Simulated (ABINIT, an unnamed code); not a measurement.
Planning a run of ABINIT 10.8.3.22 (patched build) on ZrO2 (Fm-3m). The input:

```
acell 3*1.0 Angstrom
rprim 
  0.000000000000 2.535000000000 2.535000000000
  2.535000000000 0.000000000000 2.535000000000
  2.535000000000 2.535000000000 0.000000000000
ntypat 2
znucl 40 8
natom 3
typat 1 2 2
xred 
  0.000000000000 0.000000000000 0.000000000000
  0.250000000000 0.250000000000 0.250000000000
  0.750000000000 0.750000000000 0.750000000000
pp_dirpath "pseudos"
pseudos "Zr.upf, O.upf"
ecut 36
iscf -2
irdden 1
kptopt 0
nkpt 50
kpt 
  0.00000000 0.00000000 0.00000000
  0.06250000 0.00000000 0.06250000
  0.12500000 0.00000000 0.12500000
  0.18750000 0.00000000 0.18750000
  0.25000000 0.00000000 0.25000000
  0.31250000 0.00000000 0.31250000
  0.37500000 0.00000000 0.37500000
  0.43750000 0.00000000 0.43750000
  0.50000000 0.00000000 0.50000000
  0.51562500 0.03125000 0.51562500
  0.53125000 0.06250000 0.53125000
  0.54687500 0.09375000 0.54687500
  0.56250000 0.12500000 0.56250000
  0.57812500 0.15625000 0.57812500
  0.59375000 0.18750000 0.59375000
  0.60937500 0.21875000 0.60937500
  0.62500000 0.25000000 0.62500000
  0.37500000 0.37500000 0.75000000
  0.32812500 0.32812500 0.65625000
  0.28125000 0.28125000 0.56250000
  0.23437500 0.23437500 0.46875000
  0.18750000 0.18750000 0.37500000
  0.14062500 0.14062500 0.28125000
  0.09375000 0.09375000 0.18750000
  0.04687500 0.04687500 0.09375000
  0.00000000 0.00000000 0.00000000
  0.06250000 0.06250000 0.06250000
  0.12500000 0.12500000 0.12500000
  0.18750000 0.18750000 0.18750000
  0.25000000 0.25000000 0.25000000
  0.31250000 0.31250000 0.31250000
  0.37500000 0.37500000 0.37500000
  0.43750000 0.43750000 0.43750000
  0.50000000 0.50000000 0.50000000
  0.50000000 0.46875000 0.53125000
  0.50000000 0.43750000 0.56250000
  0.50000000 0.40625000 0.59375000
  0.50000000 0.37500000 0.62500000
  0.50000000 0.34375000 0.65625000
  0.50000000 0.31250000 0.68750000
  0.50000000 0.28125000 0.71875000
  0.50000000 0.25000000 0.75000000
  0.50000000 0.21875000 0.71875000
  0.50000000 0.18750000 0.68750000
  0.50000000 0.15625000 0.65625000
  0.50000000 0.12500000 0.62500000
  0.50000000 0.09375000 0.59375000
  0.50000000 0.06250000 0.56250000
  0.50000000 0.03125000 0.53125000
  0.50000000 0.00000000 0.50000000
istwfk *1
nband 19
nbdbuf 2
tolwfr 1e-08
nstep 40
prtwf 0
prtvol 0
indata_prefix "in"
outdata_prefix "out"
tmpdata_prefix "tmp"
```

The database entry behind the starting cell differs from later determinations by our own check (about 0.5 % short), so it need not match the best structure at ambient conditions.

```sh
abinit run.abi > log
```

Estimate wall time and host memory on 1 MPI rank of Arm Neoverse V2, shared host.

It took 25 s; on shared hardware allow 12 s to 49 s. Peak host memory was 0.09 GiB.

[Paths, hosts, dates, memory and timing lines, banners, echoed tables and standing remarks are left out of the program output.]

[Logs are printed without paths, hosts, clocks, repeated set-up lines and the standing remarks that a program may print on its own settings, such as how far it seeks lower states.]

[Runs of the session that timed out or met a known fault of the program may be left out.]

[Hosts, paths, dates, database ids (printed as entryN), source tags and the programs' standing remarks are cut or masked in the printed files.]

[G0W0 gaps are taken among the corrected bands and points alone; a level outside them can change the order at an edge.]

[Where the unnamed code stands beside ABINIT at settings called matched, ABINIT's density can come from a denser mesh and the files from another edition; pairs whose starting gaps differed by over 0.03 eV were left out, so agreement reads better than it is.]
